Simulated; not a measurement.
Records of electronic-structure calculations.

### Amorphous Hg20Zn15S35 (70 atoms) in motion

The cell holds 70 atoms: 20 Hg, 15 Zn and 35 S. Cell: a = 11.824 Å, b = 11.824 Å, c = 11.824 Å, α = 90.0°, β = 90.0°, γ = 90.0°. 70 atoms (20 Hg, 15 Zn, 35 S) placed at random at 6.14 g/cm^3, melted at 2500 K for 10 ps at fixed volume with the Stillinger-Weber II-VI potential (Zhou et al., Phys. Rev. B 88, 085309 (2013)). Quenched from 2500 K to 700 K at 500 K/ps and fixed volume, held 5 ps, then minimised at fixed cell.

- method: Kohn-Sham DFT, PBE, PAW (set soft_2, large core), plane waves
- program: unnamed code
- settings of one run: cutoff 420 eV, 1×1×1 k-mesh, Gaussian occupations, smearing width 0.025 eV, threads 4, repeats 1×1×1
- cost: 3 runs, 21 min in all on 4 threads of Intel Xeon Platinum 8259CL at 2.50GHz (Skylake/Cascade Lake), shared host (the runs of this entry)
- notes: One k-point samples the zone, so gaps and level spacings can miss the band edges. The program’s warnings: datasets by core. The run spans 0.24 ps, too short for its means to be equilibrium values. Between filled and empty levels lie 0.200 eV (at Γ alone); a semilocal functional tends to put such gaps too low. In a disordered cell it changes from sample to sample, and tail or defect levels can set it. The pressure of a single frame lacks the kinetic term, about 0.44 GPa here. The levels lack spin–orbit coupling, which is large for the heavy elements here.
- mean temperature, second half: 755.3 K
- temperature swing, second half: 53.73 K
- free energy per atom: -4307.7259 eV/atom
- pressure: 1.333 GPa
- r.m.s. force component: 0.6065 eV/Å
- spacing of highest filled and lowest empty level: 0.2003 eV
- wall time of the 3 DFT runs: 21 min

Over the second half of 240 fs the temperature averages 755 K with swings of 54 K r.m.s. The mean temperature of 755 K lies well off the 600 K of the input, so the thermostat hasn't yet brought the run to equilibrium.

[Hosts, paths, dates, database ids (printed as entryN), source tags and the programs' standing remarks are cut or masked in the printed files.]
